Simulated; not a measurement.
# The self-interstitial Be_i (9-fold void) in Be3N2 (P6_3/mmc) at charge 0, part 2 of 2

One charge state (0) of a self-interstitial in Be3N2 (P6_3/mmc), run in a cell of 120 host atoms with 1 Be put in.

Plane-wave PAW DFT, PBEsol; relaxation and single points of a defect supercell.

So far: The structure; Relaxing the atoms, PBEsol.

**3. Single point on the relaxed structure**

Level of this step: plane-wave PAW DFT, PBEsol; single point of a neutral defect supercell on the structure relaxed with PBEsol.

The relaxed structure is kept and the sampling changed to a 2×2×2 shifted mesh. This run also reports how far each state near the gap is spread.

The sampling is now a 2×2×2 shifted mesh.

The input, q0.point/input.yaml:

```yaml
crystal:
  checkpoint: "../q0.relax.run"
  host: checkpoint
basis:
  ecutwfc: 420
  xc_grid: 2
hamiltonian:
  xc: pbesol
kpoints:
  mp_grid: { grid: [2, 2, 2], shift: [0.5, 0.5, 0.5] }
scf:
  occupations: { method: fermi_dirac, width: 0.01 }
  max_iter: 80
output:
  forces: true
  eigenvalues: true
  charged_corrections:
    epsilon: [4.54, 4.54, 5.47]
    static_epsilon: [11.71, 11.71, 32.82]
    defect_position: [0.5, 0.833333, 0.835757]
  eigenstates: { localisation: true }
  populations: true
  band_densities: [{ bands: [v1, v1] }, { bands: [c1, c1] }]
  write_density: true
  write_potential: true
  volumetric_format: npy
  elf: true
checkpoint:
  read: "../q0.relax.run"
  write: "../q0.point.run"
  compress: false
  write_wavefunctions: false
  write_every: 100000
```

The run is started by

```console
$ dft run input.yaml --threads 4 --pin off --max-ram 7536MiB --backend cpu --events-out ev --progress --plain --runs-dir out
```

Numbers of over 12 decimals in the logs are rounded to 6 here.

Output:

```text
[...]
crystal.checkpoint: the structure is that of <dir>, a `relax` run, at its step 15: its result, under pbesol at a charge of 0 e; 121 atoms read, 0 with a starting moment; crystal.structure_sha256 for this input is
[...]
Crystal: 121 atoms, lattice volume = 812.349 Å³
Basis set: ecut = 420 eV, 15933 PW (Γ), exchange–correlation on 144×144×144 points (8 copies of the dense FFT grid, shifted against one another)
Bands: 314, of which v1, the nominal top of the filled ones, is band 193 counted from 1 (192 counted from 0)
Symmetry: 1 space group operations
[...]
k-points: 4 of 8 (time reversal used)
[...]
iter 1 solved again at ethr=8.65e-7 eV; its pass at ethr=3.10e-3 eV (dr2=3.34e-3 eV) is discarded
[...]
SCF iter   6: F=-24892.642037 eV  HF=-24892.642037 eV  |F-HF|=2.03e-9  |Δ(HF+E_count)|=   8.19e-9  Δρ=4.87e-7  dr2=2.79e-9  ethr=1.03e-11  ⟨swp⟩=23.8  Hψ=9608  notcnv=0
SCF 1 converged in 6 iterations: F = -24892.642037 eV  dr2 = 2.79e-9
[...]
SCF converged after 6 iterations
Free energy (F): -24892.642037 eV
[...]
Internal energy: -24892.642037 eV  (E = F + TS)
E sigma→0 (E₀):  -24892.642037 eV
Fermi energy:    10.944015 eV
[...]
--- Forces (eV/Å), atoms counted from 1 ---
  atom   1  Be    -0.00002902     0.05616135     0.02052778
  atom   2  Be    -0.00301518     0.00125141    -0.00594090
  [... 36 atoms left out ...]
  atom  39  Be    -0.06415394    -0.03044397     0.02165845
  [... 8 atoms left out ...]
  atom  48  Be     0.00015652    -0.03280448    -0.00220576
  [... 11 atoms left out ...]
  atom  60  N      0.02436032     0.01528049     0.03655625
  [... 7 atoms left out ...]
  atom  68  Be     0.00026251     0.05602151     0.02794585
  [... 7 atoms left out ...]
  atom  76  Be    -0.01321094     0.00652061    -0.00956834
  [... 12 atoms left out ...]
  atom  89  N     -0.00067068    -0.03348829     0.04751428
  [... 7 atoms left out ...]
  atom  97  Be     0.06653279    -0.03057025     0.01991924
  [... 9 atoms left out ...]
  atom 107  Be     0.01588339     0.00745306    -0.00817458
  [... 10 atoms left out ...]
  atom 118  N     -0.02478951     0.01418025     0.03683725
  [... 2 atoms left out ...]
  atom 121  Be    -0.00513375     0.02435478    -0.04482968
  max |Σ_I F_I| component: 1.49e-5 eV/Å
--- Band table (eV) ---
[...]
[... further k-points left out ...]
--- Löwdin populations: 121 sites ---
  site symbol       q [e]
     0     Be      0.5228
     1     Be      0.5212
  [... 36 atoms left out ...]
    38     Be      0.5835
  [... 8 atoms left out ...]
    47     Be      0.5251
  [... 11 atoms left out ...]
    59      N      6.8247
  [... 7 atoms left out ...]
    67     Be      0.5834
  [... 7 atoms left out ...]
    75     Be      0.5251
  [... 12 atoms left out ...]
    88      N      6.8246
  [... 7 atoms left out ...]
    96     Be      0.5835
  [... 9 atoms left out ...]
   106     Be      0.5251
  [... 10 atoms left out ...]
   117      N      6.8247
  [... 2 atoms left out ...]
   120     Be      0.7130
  spilling = 0.051985 (of n_electrons = 386.000000)
--- Band densities, each state counted as filled ---
  window                                       electrons  max residual (eV)  cut levels
  bands: [v1, v1]                               2.000000            8.2e-10           0
  bands: [c1, c1]                               2.000000             2.7e-5           0
```

Elapsed: 2 min, on 4 threads of Arm Neoverse V1, shared host; peak memory 4.7 GiB.

In the SCF lines HF is the Harris–Foulkes energy and dr2 the Hartree energy of the density residual, in eV; the loop may stop once dr2 is under the threshold and the program's other checks hold. Hψ counts applications of the Hamiltonian.

Under PBEsol at a 2×2×2 shifted mesh the largest force component on this structure is 0.07 eV/Å.

States next to the filling edge at the first k-point, on the run's own zero (eigenstates.tsv). The participation number counts the atoms that a state is spread over, of 121; bands count from 0.

```csv
spin,band,energy (eV),occupation,participation,largest share on,share
both,187,7.361,2.00,55.4,N58,0.04
both,188,7.443,2.00,54.4,N25,0.05
both,189,7.500,2.00,55.1,N27,0.03
both,190,7.524,2.00,49.8,N115,0.06
both,191,7.793,2.00,54.6,N115,0.04
both,192,9.956,2.00,13.4,Be121,0.17
both,193,12.340,0.00,97.8,Be100,0.02
both,194,12.413,0.00,89.0,Be100,0.02
both,195,12.630,0.00,83.5,Be75,0.03
both,196,12.993,0.00,95.7,Be43,0.02
both,197,13.037,0.00,93.8,Be100,0.02
```

Under PBEsol at the first k-point of a 2×2×2 shifted mesh, the highest filled state is spread over 13 of 121 atoms, and the lowest empty one, 2.38 eV above it, is spread over 98 of 121 atoms.

Valence electrons by atom (Löwdin), nearest atoms first, with the excess over far atoms of the same element, which can also hold differences between inequivalent host sites (the log counts sites from 0):

```csv
atom,distance from the centre (Å),electrons,excess
Be121,0.59,0.713,0.193
Be39,1.50,0.584,0.064
Be97,1.50,0.584,0.064
Be68,1.50,0.583,0.064
N60,1.84,6.825,-0.001
N89,1.84,6.825,-0.001
N118,1.84,6.825,-0.001
Be76,2.19,0.525,0.005
```

Smooth density of the highest filled band in the ac plane at fractional y = 0.833, through the centre, with atoms of Be and N within 0.45 Å of it.

Values in Å⁻³, 13 rows by 16 columns, each cell a mean:
```
0.00 0.00 0.02 0.03 0.01 0.03 0.03 0.12 0.14 0.04 0.04 0.01 0.00 0.00 0.00 0.00
0.00 0.00 0.00 0.00 0.01 0.02 0.08 0.29 0.32 0.12 0.01 0.00 0.00 0.00 0.00 0.00
0.00 0.00 0.00 0.00 0.02 0.06 0.02 0.09 0.12 0.04 0.00 0.00 0.00 0.00 0.00 0.00
0.00 0.00 0.00 0.00 0.02 0.05 0.01 0.04 0.05 0.01 0.00 0.00 0.00 0.00 0.00 0.00
0.00 0.00 0.00 0.01 0.02 0.02 0.00 0.01 0.02 0.01 0.00 0.00 0.00 0.00 0.00 0.00
0.00 0.00 0.01 0.00 0.00 0.00 0.00 0.00 0.00 0.00 0.00 0.00 0.00 0.00 0.00 0.00
0.00 0.00 0.01 0.01 0.00 0.00 0.00 0.00 0.00 0.00 0.00 0.00 0.00 0.00 0.00 0.00
0.00 0.00 0.00 0.00 0.00 0.00 0.00 0.00 0.00 0.00 0.00 0.00 0.00 0.00 0.00 0.00
0.00 0.00 0.00 0.00 0.00 0.00 0.00 0.00 0.00 0.00 0.00 0.00 0.00 0.00 0.00 0.00
0.00 0.00 0.00 0.00 0.00 0.00 0.00 0.00 0.00 0.00 0.00 0.00 0.00 0.00 0.00 0.00
0.00 0.00 0.00 0.00 0.00 0.00 0.00 0.00 0.00 0.00 0.00 0.00 0.00 0.00 0.00 0.00
0.00 0.00 0.00 0.00 0.00 0.00 0.00 0.00 0.00 0.00 0.01 0.03 0.01 0.00 0.00 0.00
0.00 0.01 0.01 0.03 0.00 0.01 0.00 0.01 0.01 0.01 0.08 0.05 0.01 0.00 0.00 0.00
```
Columns run along a (9.8 Å), rows up along c (9.7 Å). Atoms in or near the plane, at fractional coordinates: Be at (0.00, 0.08), Be at (0.32, 0.57), Be at (0.37, 0.92), Be at (0.00, 0.42), Be at (0.17, 0.26), Be at (0.17, 0.77), N at (0.16, 0.00), N at (0.17, 0.50), N at (0.00, 0.25), N at (0.34, 0.74), Be at (0.50, 0.09), Be at (0.85, 0.58), Be at (0.83, 0.93), Be at (0.50, 0.43) and more.

Smooth density of the lowest empty band in the ac plane at fractional y = 0.833, through the centre, with atoms of Be and N within 0.45 Å of it.

Values in units of 1e-2 Å⁻³, 13 rows by 16 columns, each cell a mean:
```
0.4 0.2 0.1 0.2 0.0 0.0 0.0 0.0 0.0 0.1 0.4 0.3 0.1 0.1 0.3 0.4
0.4 0.2 0.0 0.0 0.0 0.0 0.1 0.1 0.0 0.2 0.3 0.3 0.3 0.1 0.4 0.5
0.1 0.1 0.0 0.0 0.0 0.1 0.1 0.1 0.1 0.3 0.5 0.4 0.3 0.3 0.2 0.2
0.1 0.0 0.0 0.0 0.0 0.5 0.3 0.0 0.0 0.0 0.2 0.2 0.2 0.4 0.2 0.2
0.8 0.4 0.0 0.1 0.1 0.1 0.1 0.0 0.0 0.1 0.1 0.3 0.5 0.2 0.6 0.9
1.0 0.5 0.1 0.1 0.1 0.2 0.2 0.0 0.1 0.1 0.8 0.6 0.3 0.3 0.6 1.0
0.4 0.2 0.2 0.2 0.4 0.8 0.6 0.2 0.2 0.2 1.5 1.3 0.1 0.1 0.1 0.3
0.1 0.1 0.1 0.1 0.6 1.0 1.0 0.6 0.3 0.3 0.1 0.1 0.1 0.1 0.1 0.1
0.1 0.1 0.1 0.1 0.3 0.4 0.4 0.3 0.3 0.3 0.3 0.2 0.1 0.1 0.1 0.1
0.2 0.0 0.0 0.0 0.0 0.0 0.1 0.3 0.5 0.1 0.2 0.1 0.0 0.0 0.0 0.1
0.1 0.1 0.1 0.1 0.2 0.3 0.3 0.3 0.3 0.3 0.4 0.2 0.1 0.0 0.1 0.1
0.1 0.1 0.0 0.1 0.4 0.5 0.5 0.3 0.1 0.2 0.2 0.1 0.0 0.0 0.1 0.1
0.1 0.1 0.1 0.2 0.2 0.2 0.1 0.1 0.1 0.2 1.3 0.8 0.1 0.0 0.1 0.1
```
Columns run along a (9.8 Å), rows up along c (9.7 Å). Atoms in or near the plane, at fractional coordinates: Be at (0.00, 0.08), Be at (0.32, 0.57), Be at (0.37, 0.92), Be at (0.00, 0.42), Be at (0.17, 0.26), Be at (0.17, 0.77), N at (0.16, 0.00), N at (0.17, 0.50), N at (0.00, 0.25), N at (0.34, 0.74), Be at (0.50, 0.09), Be at (0.85, 0.58), Be at (0.83, 0.93), Be at (0.50, 0.43) and more.

Valence density in the ac plane at fractional y = 0.833, through the centre, with atoms of Be and N within 0.45 Å of it. It is the smooth field of the valence electrons, not physical close to the nuclei.

Ten even steps from '0' (0.1 e/Å³) to '9' (3.6 e/Å³), each cell a mean:
```
0015873100000000125531000000
0002321000000010011110000000
0000000000001111000000000000
0000000001111111000000121000
0000000134421000000001365200
0000000269841000000012798410
0000000269831000000002587300
0000000124310000000001232100
0000000011100000000000010000
0000110000000000012210000000
0012442100000000136731000000
0015995100000000159951000000
0015884100000000136631000000
0012331000000000011110000000
0000000000000000000000000000
1100000000001221000000000001
6310000000002574100000000024
9721000000013897210000000138
8520000000002675200000000037
3210000000001222100000000013
1000000000000000000000000001
0000110000000000012210000000
0013542000000000147841000000
0026984100000000159952000000
```
Columns run along a (9.8 Å), rows up along c (9.7 Å). Atoms in or near the plane, at fractional coordinates: Be at (0.00, 0.08), Be at (0.32, 0.57), Be at (0.37, 0.92), Be at (0.00, 0.42), Be at (0.17, 0.26), Be at (0.17, 0.77), N at (0.16, 0.00), N at (0.17, 0.50), N at (0.00, 0.25), N at (0.34, 0.74), Be at (0.50, 0.09), Be at (0.85, 0.58), Be at (0.83, 0.93), Be at (0.50, 0.43) and more.

From the caveats of place-levels on the PBEsol run of this state at a 2×2×2 shifted mesh, each cut to its opening words:

- charge 0: its alignment with the host at atomic sites is doubtful: the mean over the far sites moves by -0.0581 eV from their farther parts to their nearer, more than [...]
- charge 0: the far atoms show a dipole or second moment of the defect's charge, for which the correction takes or leaves out 1.983 eV: further moments aren't read, and [...]
- charge 0: its displacements don't fall off away from the defect: farther atoms stand 0.017 Å off the host's places

**4. Results**

```yaml
charge: 0
total_moment: none, the run has no spin polarisation
energy_gained_in_the_first_finished_relaxation_of_this_state_as_set_up: 7.23 eV, from the start as set up
largest_displacement_from_the_places_given_at_the_start: 0.59 Å
neighbours_of_be121: N 1.63, N 1.63, N 1.63, Be 1.89, Be 1.89, Be 1.89, Be 1.91, Be 1.91, Be 1.91 Å
highest_filled_state_at_the_first_k_point: spread over 13 of 121 atoms
lowest_empty_state_at_the_first_k_point: 2.38 eV above it, spread over 98 of 121 atoms
```

What this shows: At charge 0 the cell relaxes by 7.23 eV from its start (a figure that depends in part on that start) in its first finished relaxation; after the last one (PBEsol) atoms stand up to 0.59 Å from the places given at the start; at the first k-point the highest filled state is spread over 13 of 121 atoms and the lowest empty one lies 2.38 eV above it. place-levels (PBEsol) holds charge 0 at 0 μB, and puts (+1/0) at 3.37 eV (no change of the lowest state) and (0/−1) at 3.25 eV (with band filling) (no change of the lowest state) above the valence top, with a gap of 3.25 eV. The energy fell by 7.234 eV from the randomly displaced start; against the sites as typed, Be121 ends farthest off, by 0.59 Å. Limits: PBEsol makes the gap too small and tends to spread out bound carriers.

[Logs are printed without paths, hosts, clocks, repeated set-up lines and the standing remarks that a program may print on its own settings, such as how far it seeks lower states.]

[Hosts, paths, dates, database ids (printed as entryN), source tags and the programs' standing remarks are cut or masked in the printed files.]

[A defect's name tells the site on which it was built; relaxed atoms can leave that site.]

[For some hosts the program warned that the k-mesh of the response run may be too coarse for force constants and the static dielectric constant; such warnings are not shown here.]
